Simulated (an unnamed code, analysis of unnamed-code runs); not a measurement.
# A defect in a sheet: Rh_Cl (site 2) in monolayer RhCl3, part 3 of 3

We look for the structure, spin, formation energy and gap states of neutral Rh_Cl (site 2) in monolayer RhCl3. Model: a cell of 32 host atoms with 1 Cl taken out and 1 Rh put in.

unnamed code; plane-wave PAW DFT, PBEsol and HSE06; supercells relaxed in a periodic cell with vacuum, the primitive cell and the final single points with the Coulomb interaction cut along the normal.

So far, gap on the k-mesh (eV): step 4 (band edges against the vacuum level) 1.75.

## (6) Energies and states on the vacuum scale

Level of this step: plane-wave PAW DFT, PBEsol, Coulomb cut-off along the normal; single point of a defect in a monolayer on the structure relaxed with PBEsol (unnamed code).

Single points with the cut-off give energies without the images along the normal, and levels against the vacuum; the images in the plane remain.

The cell differs from the one that the last finished run ended in (c 17.000 → 32.000 Å).

q0.point.pbesol/input.yaml reads:

```yaml
crystal:
  lattice:
    - [11.91672137, -0.00254519, 0.0]
    - [-5.9556175, 10.32176704, 0.0]
    - [0.0, 0.0, 32.0]
  atoms:
    - { symbol: Rh, position: [0.34103829, 0.0037602, 0.49837073] }
    - { symbol: Rh, position: [0.00369481, 0.33512255, 0.49904376] }
[... 15 atom lines left out ...]
    - { symbol: Rh, position: [0.50382697, 0.34164473, 0.50061365] }
    - { symbol: Cl, position: [0.53236245, 0.52633986, 0.5288859] }
    - { symbol: Cl, position: [0.66382323, 0.35528922, 0.54422234] }
[... 1 atom line left out ...]
    - { symbol: Cl, position: [0.83727399, 0.35148407, 0.46465166] }
[... 1 atom line left out ...]
    - { symbol: Rh, position: [0.67257781, 0.58047211, 0.4767128] }
    - { symbol: Rh, position: [0.83443901, 0.51247364, 0.50754309] }
[... 6 atom lines left out ...]
    - { symbol: Cl, position: [0.6766516, 0.99549115, 0.45791912] }
  periodic: [true, true, false]
basis:
  ecutwfc: 420
  xc_grid: 2
hamiltonian:
  xc: pbesol
kpoints:
  mp_grid: { grid: [1, 1, 1] }
scf:
  occupations: { method: fermi_dirac, width: 0.01 }
  max_iter: 60
output:
  forces: true
  eigenvalues: true
  eigenstates: { localisation: true }
  populations: true
  band_densities: [{ bands: [v1, v1] }, { bands: [c1, c1] }]
  write_density: true
  write_potential: true
  volumetric_format: npy
checkpoint:
  write: "../q0.point.pbesol.run"
  compress: false
  write_wavefunctions: false
  write_every: 100000
```

On the command line:

```console
> dft run input.yaml --threads 4 --pin off --max-ram 10362MiB --backend cpu --events-out ev --progress --plain --runs-dir out
```

Numbers of over 12 decimals in the logs are rounded to 6 here.

Log:

```text
[...]
Crystal: 32 atoms, lattice volume = 3935.567 Å³
Basis set: ecut = 420 eV, 76871 PW (Γ), exchange–correlation on 160×160×432 points (8 copies of the dense FFT grid, shifted against one another)
Bands: 189, of which v1, the nominal top of the filled ones, is band 157 counted from 1 (156 counted from 0)
Symmetry: 1 space group operations
[...]
k-points: 1
[...]
SCF iter   1: F=—  HF=-81464.067864 eV  |F-HF|=—  |Δ(HF+E_count)|=         —  Δρ=3.93e-3  dr2=7.63e-1  ethr=1.77e-3  ⟨swp⟩=11.0  Hψ=1007  notcnv=0  defer=16
[...]
SCF iter  14: F=-81463.918706 eV  HF=-81463.918706 eV  |F-HF|=7.07e-8  |Δ(HF+E_count)|=   1.65e-7  Δρ=1.20e-6  dr2=5.99e-8  ethr=3.18e-11  ⟨swp⟩=50.0  Hψ=2766  notcnv=0
SCF 1 converged in 14 iterations: F = -81463.918706 eV  dr2 = 5.99e-8
[...]
SCF converged after 14 iterations
Free energy (F): -81463.918706 eV
[...]
Internal energy: -81463.918706 eV  (E = F + TS)
E sigma→0 (E₀):  -81463.918706 eV
Fermi energy:    -5.535963 eV
[...]
--- Forces (eV/Å), atoms counted from 1 ---
  atom   1  Rh    -0.00234672     0.00073107     0.00459809
  atom   2  Rh     0.00059370    -0.00092011    -0.00220421
  [... 3 atoms left out ...]
  atom   6  Cl     0.00119597     0.00712573     0.00377346
  atom   7  Cl    -0.00027804     0.00228647     0.00177504
  [... 10 atoms left out ...]
  atom  18  Rh     0.00329747    -0.00204829    -0.00083813
  atom  19  Cl    -0.00989522    -0.00515659    -0.00262833
  atom  20  Cl    -0.00220817     0.00821120    -0.00707059
  [... 1 atom left out ...]
  atom  22  Cl    -0.00030354    -0.00097951     0.00145659
  [... 1 atom left out ...]
  atom  24  Rh     0.01842576    -0.00568976     0.00906224
  atom  25  Rh    -0.00167091     0.00366183    -0.00688987
  [... 4 atoms left out ...]
  atom  30  Cl     0.00392842    -0.00347434    -0.00110405
  atom  31  Cl    -0.00151122    -0.00137605    -0.00065985
  [... 1 atom left out ...]
  max |Σ_I F_I| component: 6.15e-5 eV/Å
--- Band table (eV) ---
[...]
° read free of the cell's end (the report's vacuum.weakly_bound_levels)
--- Löwdin populations: 32 sites ---
  site symbol       q [e]
     0     Rh     16.3657
     1     Rh     16.3592
  [... 3 atoms left out ...]
     5     Cl      7.1621
     6     Cl      7.1601
  [... 10 atoms left out ...]
    17     Rh     16.5222
    18     Cl      6.9017
    19     Cl      7.1425
  [... 1 atom left out ...]
    21     Cl      7.1730
  [... 1 atom left out ...]
    23     Rh     16.7601
    24     Rh     16.4890
  [... 4 atoms left out ...]
    29     Cl      7.1399
    30     Cl      7.1557
  [... 1 atom left out ...]
  spilling = 0.005407 (of n_electrons = 314.000000)
--- Band densities, each state counted as filled ---
  window                                       electrons  max residual (eV)  cut levels
  bands: [v1, v1]                               2.000000             1.0e-9           0
  bands: [c1, c1]                               2.000000             1.2e-4           0
```

It took 39 s on 4 threads of Arm Neoverse V1, shared host; peak memory 2.8 GiB.

With the cut-off the largest force on the relaxed structure is 0.021 eV/Å, so the structure stays at rest.

States next to the filling edge at the first k-point, on the run's own zero (eigenstates.tsv). The participation number counts the atoms that a state is spread over, of 32; bands count from 0.

```
spin  band  energy (eV)  occupation  participation  largest share on  share
both   151       -6.368        2.00            8.5              Rh25   0.23
both   152       -6.221        2.00            6.0              Rh18   0.27
both   153       -6.175        2.00            6.1              Rh18   0.34
both   154       -6.021        2.00            4.4              Rh24   0.41
both   155       -5.976        2.00            5.7              Rh24   0.33
both   156       -5.834        2.00            2.4              Rh24   0.63
both   157       -5.238        0.00            5.2              Rh24   0.39
both   158       -4.915        0.00            5.4               Rh9   0.38
both   159       -4.858        0.00            5.7              Rh17   0.37
both   160       -4.732        0.00            5.6              Rh26   0.38
both   161       -4.676        0.00           14.1               Rh2   0.16
```

Under PBEsol at the zone centre alone, the highest filled state is spread over 2 of 32 atoms, and the lowest empty one, 0.60 eV above it, is spread over 5 of 32 atoms.

Löwdin populations of the atoms near the centre, and their excess over far atoms of the same element, which can also hold differences between inequivalent host sites (the log counts sites from 0):

```
atom  distance from the centre (Å)  electrons  excess
Rh24                          1.13     16.760   0.390
Rh18                          2.35     16.522   0.152
Rh25                          2.39     16.489   0.119
Cl19                          2.90      6.902  -0.242
Cl20                          3.17      7.143  -0.001
Cl22                          3.20      7.173   0.030
Cl31                          3.28      7.156   0.012
 Cl6                          3.29      7.162   0.019
```

Smooth density of the highest filled band in the ca plane at fractional y = 0.498, through the centre, with atoms of Cl and Rh within 0.45 Å of it.

Ten even steps from '0' (-0.01 Å⁻³) to '9' (0.23 Å⁻³), each cell a mean:
```
00000000000000000000000000000000000000000000
00000000000000000000000000000000000000000000
00000000000000000000000000000000000000000000
00000000000000000000000000230000000000000000
00000000000000000000000015900000000000000000
00000000000000000000000002310000000000000000
00000000000000000000000010000000000000000000
00000000000000000000000353100000000000000000
00000000000000000000112265100000000000000000
00000000000000000000135411000000000000000000
00000000000000000000123210000000000000000000
00000000000000000000011100000000000000000000
00000000000000000000000000000000000000000000
00000000000000000000000000000000000000000000
00000000000000000000000000000000000000000000
00000000000000000000000000000000000000000000
00000000000000000000000000100000000000000000
00000000000000000000000000000000000000000000
00000000000000000000000000000000000000000000
00000000000000000000000000000000000000000000
00000000000000000000000000000000000000000000
00000000000000000000000000000000000000000000
00000000000000000000000000000000000000000000
00000000000000000000000000000000000000000000
```
Columns run along c (16.0 Å, from fractional 0.21 to 0.71 of the cell), rows up along a (11.9 Å). Atoms in or near the plane, at fractional coordinates: Cl at (0.54, 0.00), Cl at (0.46, 0.17), Rh at (0.49, 0.34), Cl at (0.53, 0.53), Rh at (0.51, 0.83).

Smooth density of the lowest empty band in the ca plane at fractional y = 0.498, through the centre, with atoms of Cl and Rh within 0.45 Å of it.

Ten steps, logarithmic in the rise over the least value, from '0' (0.00 Å⁻³) to '9' (0.18 Å⁻³), each cell a mean:
```
00000000000000000000000000036641000000000000
00000000000000000000000001332432000000000000
00000000000000000000000023895000000000000000
00000000000000000000000267994210000000000000
00000000000000000001111136867410000000000000
00000000000000000012334447852100000000000000
00000000000000000113455433431000000000000000
00000000000000000123565344100000000000000000
00000000000000000013443574000000000000000000
00000000000000000001112431011022100000000000
00000000000000000000001101463565310000000000
00000000000000000000000013675986421000000000
00000000000000000000000001325876421000000000
00000000000000000000000014445554210000000000
00000000000000000000001237853332100000000000
00000000000000000000002447851011000000000000
00000000000000000000000289652000000000000000
00000000000000000000011266400000000000000000
00000000000000000000024421000000000000000000
00000000000000000001223431000000000000000000
00000000000000000013553121000111100000000000
00000000000000000012343000001233210000000000
00000000000000000001111000011365320000000000
00000000000000000000000000135344310000000000
```
Columns run along c (16.0 Å, from fractional 0.21 to 0.71 of the cell), rows up along a (11.9 Å). Atoms in or near the plane, at fractional coordinates: Cl at (0.54, 0.00), Cl at (0.46, 0.17), Rh at (0.49, 0.34), Cl at (0.53, 0.53), Rh at (0.51, 0.83).

Electrostatic potential energy in the ca plane at fractional y = 0.498, through the centre, with atoms of Cl and Rh within 0.45 Å of it. With pseudopotentials it is smooth inside the atoms' cores, unlike the true potential.

Ten even steps from '0' (-48 eV) to '9' (0 eV), each cell a mean:
```
99999999999999999999999999973004899999999999
99999999999999999999999998887678999999999999
99999999999999999999999974125899999999999999
99999999999999999999999840001699999999999999
99999999999999999999999840001799999999999999
99999999999999999999999974236899999999999999
99999999999999999999999988889999999999999999
99999999999999999999998778999999999999999999
99999999999999999999987446899999999999999999
99999999999999999999998667877789999999999999
99999999999999999999999888620158999999999999
99999999999999999999999998500038999999999999
99999999999999999999999998742368999999999999
99999999999999999999999887777899999999999999
99999999999999999999998510048999999999999999
99999999999999999999998200007999999999999999
99999999999999999999998400027999999999999999
99999999999999999999988754578999999999999999
99999999999999999999631378999999999999999999
99999999999999999998300048999999999999999999
99999999999999999998510169999999999999999999
99999999999999999999876789999889999999999999
99999999999999999999999999984125899999999999
99999999999999999999999999960001799999999999
```
Columns run along c (16.0 Å, from fractional 0.21 to 0.71 of the cell; values clipped at the 3rd and 97th percentile), rows up along a (11.9 Å). Atoms in or near the plane, at fractional coordinates: Cl at (0.54, 0.00), Cl at (0.46, 0.17), Rh at (0.49, 0.34), Cl at (0.53, 0.53), Rh at (0.51, 0.83).

Formation energy from total energies, with Cl (Cl2 molecule) and Rh (fcc) as references:

```
total moment (μB)  formation energy (eV)
                0                   4.43
                2                   4.57
```

At the limits that the elements set: 7.34 eV (Cl-rich) and 3.46 eV (Rh-rich); other compounds of these elements are not counted.

## (7) The same structures under HSE06

HSE06 on the structures relaxed with PBEsol shows how much of the energy belongs to the functional at a fixed structure; lattice and atoms are not at rest under it. Exact exchange opens the gap and binds carriers more tightly; the cell is sampled at its zone centre alone, to afford it.

q0.point.hse06/input.yaml, as its differences from q0.point.pbesol/input.yaml of step 6:

```diff
@@ -24,3 +24,3 @@
 hamiltonian:
-  xc: pbesol
+  xc: hse06
 kpoints:
@@ -33,10 +33,4 @@
   eigenvalues: true
-  eigenstates: { localisation: true }
-  populations: true
-  band_densities: [{ bands: [v1, v1] }, { bands: [c1, c1] }]
-  write_density: true
-  write_potential: true
-  volumetric_format: npy
 checkpoint:
-  write: "../q0.point.pbesol.run"
+  write: "../q0.point.hse06.run"
   compress: false
```

Log:

```text
[...]
Crystal: 32 atoms, lattice volume = 3935.567 Å³
Basis set: ecut = 420 eV, 76871 PW (Γ), exchange–correlation on 160×160×432 points (8 copies of the dense FFT grid, shifted against one another)
Bands: 189, of which v1, the nominal top of the filled ones, is band 157 counted from 1 (156 counted from 0)
Symmetry: 1 space group operations
[...]
k-points: 1
[...]
SCF iter   1: F=—  HF=-82470.722505 eV  |F-HF|=—  |Δ(HF+E_count)|=         —  Δρ=3.40e-3  dr2=5.02e-1  ethr=1.77e-3  ⟨swp⟩=20.0  Hψ=1040  notcnv=4
[...]
SCF iter  10: F=-82470.652790 eV  HF=-82470.652786 eV  |F-HF|=3.68e-6  |Δ(HF+E_count)|=   2.40e-5  Δρ=2.31e-5  dr2=1.01e-5  ethr=1.97e-8  ⟨swp⟩=6.0  Hψ=403  notcnv=0  defer=2
SCF 1 stopped early in 10 iterations: F = -82470.652790 eV  dr2 = 1.01e-5
[...]
Internal energy: -82507.634798 eV  (E = F + TS)
E sigma→0 (E₀):  -82507.634798 eV
Fermi energy:    -5.802857 eV
[...]
--- Forces (eV/Å), atoms counted from 1 ---
  atom   1  Rh    -0.05759515     0.11297081     0.07612635
  atom   2  Rh    -0.10675522     0.08952978     0.03784929
  [... 3 atoms left out ...]
  atom   6  Cl    -0.17473933     0.03072118    -0.18983149
  atom   7  Cl     0.05973881    -0.02129322    -0.18601209
  [... 10 atoms left out ...]
  atom  18  Rh     0.24013464     0.07572441    -0.22655881
  atom  19  Cl    -0.27351588     0.05633091     0.59127792
  atom  20  Cl     0.03701405    -0.09116461     0.26268419
  [... 1 atom left out ...]
  atom  22  Cl     0.05234183    -0.12180581    -0.23559888
  [... 1 atom left out ...]
  atom  24  Rh     0.25131300    -0.61858853    -0.30680775
  atom  25  Rh    -0.15860775     0.04215067    -0.08979334
  [... 4 atoms left out ...]
  atom  30  Cl     0.02920700     0.40802241    -0.19868045
  atom  31  Cl     0.08467118     0.12036274    -0.19037879
  [... 1 atom left out ...]
  max |Σ_I F_I| component: 1.42e-4 eV/Å
--- Band table (eV) ---
[...]
the weakly bound empty levels are not read free of the cell's end (exact_exchange)
[key lines of the parts left out:]
Free energy (F): -82507.634798 eV
```

Elapsed: 6.9 min, on 4 threads; peak memory 5.5 GiB.

Formation energy from total energies, with Cl (Cl2 molecule) and Rh (fcc) as references:

```
total moment (μB)  formation energy (eV)
                0                   3.95
```

At the limits that the elements set: 7.46 eV (Cl-rich) and 2.78 eV (Rh-rich); other compounds of these elements are not counted.

Against PBEsol the formation energy goes from 4.43 to 3.95 eV.

## (8) Summary of results

```json
{
 "valence top of the perfect sheet below vacuum": "6.48 eV",
 "gap of the perfect sheet (PBEsol)": "1.75 eV",
 "largest displacement, common shift taken out": "1.13 Å",
 "atoms nearest to the centre": "Rh 1.13, Rh 2.35, Rh 2.39, Cl 2.90, Cl 3.17, Cl 3.20 Å",
 "formation energy, elements as references (PBEsol)": "4.43 eV",
 "formation energy, elements as references (HSE06)": "3.95 eV",
 "moment of the lowest state among those obtained": "0 μB"
}
```

Under PBEsol the neutral defect costs 4.43 eV against the perfect sheet and the elements' reference phases, lowest with the moment held at 0 μB; the state with 2 μB lies 0.14 eV higher. The two ended in unlike structures (atoms up to 0.7 Å apart), and neither moment was tried on the other's structure, so this difference is not that of the spin alone. Across PBEsol and HSE06 the formation energy spans 0.48 eV on one structure. Not obtained: single point, charge 0, HSE06 at 2 μB (time limit). Limits: the images lie 11.9 Å apart in the plane; Kohn–Sham levels are not transition levels, and excitons, strong in sheets, are left out; the binding of the gas molecule that sets a chemical potential is uncorrected; a free-standing sheet, no substrate.

[Logs are printed without paths, hosts, clocks, repeated set-up lines and the standing remarks that a program may print on its own settings, such as how far it seeks lower states.]

[Hosts, paths, dates, database ids (printed as entryN), source tags and the programs' standing remarks are cut or masked in the printed files.]

[Maps of the electrostatic potential energy from the unnamed code leave out the sawtooth potential of an applied field or a dipole correction, so their vacuum need not be flat.]
